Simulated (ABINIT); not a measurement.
**AgCl (Fm-3m): G0W0 with and without spin-orbit coupling**

Aim: spinor G0W0 for AgCl (Fm-3m) beside the scalar-relativistic result.

Program: ABINIT 10.8.3. Level of theory: PBE and many-body steps on it, plane waves. Results are calculated unless marked as measured.

This is a report of a sequence of runs, with most program output left out.

## (1) Set-up

It takes space group Fm-3m (No. 225, cubic). The conventional cell has a = 5.545 Å, b = 5.545 Å, c = 5.545 Å, α = 90.00°, β = 90.00°, γ = 90.00°. Ag has 6 Cl at 2.77 Å nearest. Cl has 6 Ag at 2.77 Å nearest. Farther neighbours and most contacts between anions are not listed.

The cell and positions are those that the Materials Project relaxed with its own functionals (PBE, PBE+U or r2SCAN), kept fixed.

## (2) Empty states on the mesh, 4×4×4 mesh, 103 bands

This step: ABINIT 10.8.3; DFT, PBE, plane waves, norm-conserving pseudopotentials.

The sums over transitions need many empty states on a uniform mesh; this step solves for them.

run.abi reads:

```
acell 3*1.0 Angstrom
rprim 
  0.000000000000 2.772662996800 2.772662996800
  2.772662996800 0.000000000000 2.772662996800
  2.772662996800 2.772662996800 0.000000000000
ntypat 2
znucl 47 17
natom 2
typat 1 2
xred 
  0.000000000000 0.000000000000 0.000000000000
  0.500000000000 0.500000000000 0.500000000000
pp_dirpath "pseudos"
pseudos "Ag.upf, Cl.upf"
ecut 37
ngkpt 4 4 4
nshiftk 1
shiftk 0 0 0
kptopt 1
chksymbreak 0
irdden 1
istwfk *1
nband 103
prtvol 0
optdriver 6
gwr_task "HDIAGO"
paral_kgb 0
occopt 1
indata_prefix "in"
outdata_prefix "out"
tmpdata_prefix "tmp"
```

Launch:

```console
$ OMP_NUM_THREADS=1 mpirun -n 8 abinit run.abi > log
```

The job ended after 22 s (8 MPI ranks of Arm Neoverse V2, shared host; peak memory 4.6 GiB).

Numbers from this step:

* gap: 0.9128 eV
* k of the valence top: 0.5, 0, 0
* k of the conduction bottom: 0, 0, 0
* least direct gap: 3.230 eV
* k points computed: 8
* lowest point of the top converged band, above the valence top: 80.6275 eV

On this mesh the gap is 0.913 eV.

The density comes from a self-consistent run that is not shown.

## (3) Screening, 4×4×4 mesh, 95 bands, screening to 149.7 eV

The RPA dielectric matrix is built and inverted for each q.

This step: RPA screening on PBE, plane waves, norm-conserving pseudopotentials.

run.abi, as its differences from that of step 2:

```diff
@@ -20,10 +20,11 @@
 chksymbreak 0
-irdden 1
 istwfk *1
-nband 103
-prtvol 0
-optdriver 6
-gwr_task "HDIAGO"
-paral_kgb 0
 occopt 1
+irdwfk 1
+optdriver 3
+nband 95
+ecuteps 5.5
+inclvkb 0
+awtr 1
+symchi 1
 indata_prefix "in"
```

The job ended after 9 s (8 MPI ranks; peak memory 1.1 GiB).

This step gave:

| Item | Value |
| --- | --- |
| ε∞ with local fields, on this mesh, along the program's q direction | 6.034 |
| the same without local fields | 6.628 |
| plasma frequency | 29.00 eV |
| plane waves in the screening matrix | 169 |

Local fields lower ε∞ by 9 %. On a Γ-centred mesh this coarse the value itself is usually too large, while a short band sum pulls it down.

## (4) Scalar-relativistic

The self-energy is evaluated for the states that the input lists, and the levels follow from it, in one-shot runs by the linearised quasiparticle equation.

This step: G0W0 on PBE, plane waves, norm-conserving pseudopotentials.

run.abi, as its differences from that of step 3:

```diff
@@ -23,8 +23,17 @@
 irdwfk 1
-optdriver 3
+optdriver 4
 nband 95
+gwcalctyp 0
+ecutsigx 37
+symsigma 1
+nkptgw 2
+kptgw 
+  0.5000000000 0.0000000000 0.0000000000
+  0.0000000000 0.0000000000 0.0000000000
+bdgw 
+  12 15
+  11 17
 ecuteps 5.5
-inclvkb 0
-awtr 1
-symchi 1
+irdscr 1
+ppmodel 1
 indata_prefix "in"
```

Run time: 4.1 s. Hardware: 8 MPI ranks; peak memory 1.3 GiB; 32 s of CPU time.

This step gave:

```yaml
g0w0_gap_on_the_points_computed: 2.047 eV
starting_gap_on_the_mesh: 0.9128 eV
k_of_the_valence_top: 0.5, 0, 0
k_of_the_conduction_bottom: 0, 0, 0
z_at_the_valence_top: 0.8
z_at_the_conduction_bottom: 0.832
least_direct_g0w0_gap_on_the_computed_points: 4.592 eV
```

The gap on the mesh goes from 0.91 eV to 2.05 eV, a correction of +1.13 eV.

## (5) Empty states on the mesh, 4×4×4 mesh, 198 bands

This step: DFT, PBE with spin-orbit coupling, plane waves, norm-conserving pseudopotentials.

run.abi, as its differences from that of step 4:

```diff
@@ -15,2 +15,3 @@
 ecut 37
+nspinor 2
 ngkpt 4 4 4
@@ -20,20 +21,10 @@
 chksymbreak 0
+irdden 1
 istwfk *1
+nband 198
+prtvol 0
+optdriver 6
+gwr_task "HDIAGO"
+paral_kgb 0
 occopt 1
-irdwfk 1
-optdriver 4
-nband 95
-gwcalctyp 0
-ecutsigx 37
-symsigma 1
-nkptgw 2
-kptgw 
-  0.5000000000 0.0000000000 0.0000000000
-  0.0000000000 0.0000000000 0.0000000000
-bdgw 
-  12 15
-  11 17
-ecuteps 5.5
-irdscr 1
-ppmodel 1
 indata_prefix "in"
```

The job ended after 2.7 min (8 MPI ranks; peak memory 17 GiB; 22 min of CPU time).

This step gave:

```yaml
gap: 0.8713 eV
k_of_the_valence_top: 0.5, 0, 0
k_of_the_conduction_bottom: 0, 0, 0
least_direct_gap: 3.121 eV
k_points_computed: 8
lowest_point_of_the_top_converged_band_above_the_valence_top: 80.6118 eV
```

On this mesh the gap is 0.871 eV.

The density comes from a self-consistent run that is not shown, made with spin-orbit coupling and fully relativistic files.

## (6) Screening, 4×4×4 mesh, 190 bands, screening to 149.7 eV

This step: RPA screening on PBE with spin-orbit coupling, plane waves, norm-conserving pseudopotentials.

run.abi, as its differences from that of step 5:

```diff
@@ -21,10 +21,11 @@
 chksymbreak 0
-irdden 1
 istwfk *1
-nband 198
-prtvol 0
-optdriver 6
-gwr_task "HDIAGO"
-paral_kgb 0
 occopt 1
+irdwfk 1
+optdriver 3
+nband 190
+ecuteps 5.5
+inclvkb 0
+awtr 1
+symchi 1
 indata_prefix "in"
```

Run time: 74 s. Hardware: 8 MPI ranks; peak memory 2.7 GiB.

Numbers from this step:

```
ε∞ with local fields, on this mesh, along the program's q direction : 6.055
the same without local fields                                       : 6.649
plasma frequency                                                    : 29.00 eV
plane waves in the screening matrix                                 : 169
```

## (7) With spin-orbit coupling

This step: G0W0 on PBE with spin-orbit coupling, plane waves, norm-conserving pseudopotentials.

run.abi, as its differences from that of step 6:

```diff
@@ -24,8 +24,17 @@
 irdwfk 1
-optdriver 3
+optdriver 4
 nband 190
+gwcalctyp 0
+ecutsigx 37
+symsigma 0
+nkptgw 2
+kptgw 
+  0.5000000000 0.0000000000 0.0000000000
+  0.0000000000 0.0000000000 0.0000000000
+bdgw 
+  23 30
+  23 32
 ecuteps 5.5
-inclvkb 0
-awtr 1
-symchi 1
+irdscr 1
+ppmodel 1
 indata_prefix "in"
```

The job ended after 94 s (8 MPI ranks; peak memory 2.4 GiB).

This step gave:

| Quantity | Value |
| --- | --- |
| G0W0 gap on the points computed | 2.003 eV |
| starting gap on the mesh | 0.8713 eV |
| k of the valence top | 0.5, 0, 0 |
| k of the conduction bottom | 0, 0, 0 |
| Z at the valence top | 0.8 |
| Z at the conduction bottom | 0.832 |
| least direct G0W0 gap on the computed points | 4.523 eV |

Against G0W0 in ABINIT (4×4×4 mesh, 95 bands, screening to 149.7 eV, Godby-Needs plasmon pole), the gap moves by −0.044 eV.

## (8) Side by side

Times are wall times on 8 MPI ranks of Arm Neoverse V2, shared host, good to a factor of about two. A run's time includes the screening step that it read.

| run | mesh | bands | screening cutoff (eV) | DFT gap (eV) | gap on the mesh (eV) | direct (eV) | ε∞ used | time |
| --- | --- | --- | --- | --- | --- | --- | --- | --- |
| scalar-relativistic | 4×4×4 | 95 | 149.7 | 0.913 | 2.047 | 4.592 | 6.03 | 13 s |
| with spin-orbit coupling | 4×4×4 | 190 | 149.7 | 0.871 | 2.003 | 4.523 | 6.06 | 2.8 min |

## (9) Summary of results

| Quantity | Value |
| --- | --- |
| scalar-relativistic | 2.047 eV |
| with spin-orbit coupling | 2.003 eV |
| known limits | not at the basis limit; screening head approximate; d shell near the gap, gap tends to lie low; no spin-orbit coupling in some runs; coarse k mesh |

With spin-orbit coupling: −0.044 eV against scalar-relativistic, −0.042 eV of it in the start. Bands and cutoff are finite, so the gap is not at the basis limit. The miss can reach some tenths of an eV and take either sign; the mesh is an error of its own. In the G0W0 runs levels were corrected at 2 k points alone, so a gap called «on the mesh» is the least over those, and an edge elsewhere would be missed. The 4×4×4 mesh is coarse for this cell, which bears on the long-range parts of exchange and screening. The long-wavelength limit of the screening leaves out the non-local commutator, which shifts ε∞. A d shell, filled or nearly so, lies near the gap. One-shot GW converges very slowly in bands there, not always from below, and on a semilocal start the gap tends to come out low; starts rich in exact exchange can overshoot instead.

[Paths, hosts, dates, memory and timing lines, banners, echoed tables and standing remarks are left out of the program output.]

[Logs are printed without paths, hosts, clocks, repeated set-up lines and the standing remarks that a program may print on its own settings, such as how far it seeks lower states.]

[Runs of the session that timed out or met a known fault of the program may be left out.]

[Hosts, paths, dates, database ids (printed as entryN), source tags and the programs' standing remarks are cut or masked in the printed files.]

[G0W0 gaps are taken among the corrected bands and points alone; a level outside them can change the order at an edge.]

[Where the unnamed code stands beside ABINIT at settings called matched, ABINIT's density can come from a denser mesh and the files from another edition; pairs whose starting gaps differed by over 0.03 eV were left out, so agreement reads better than it is.]
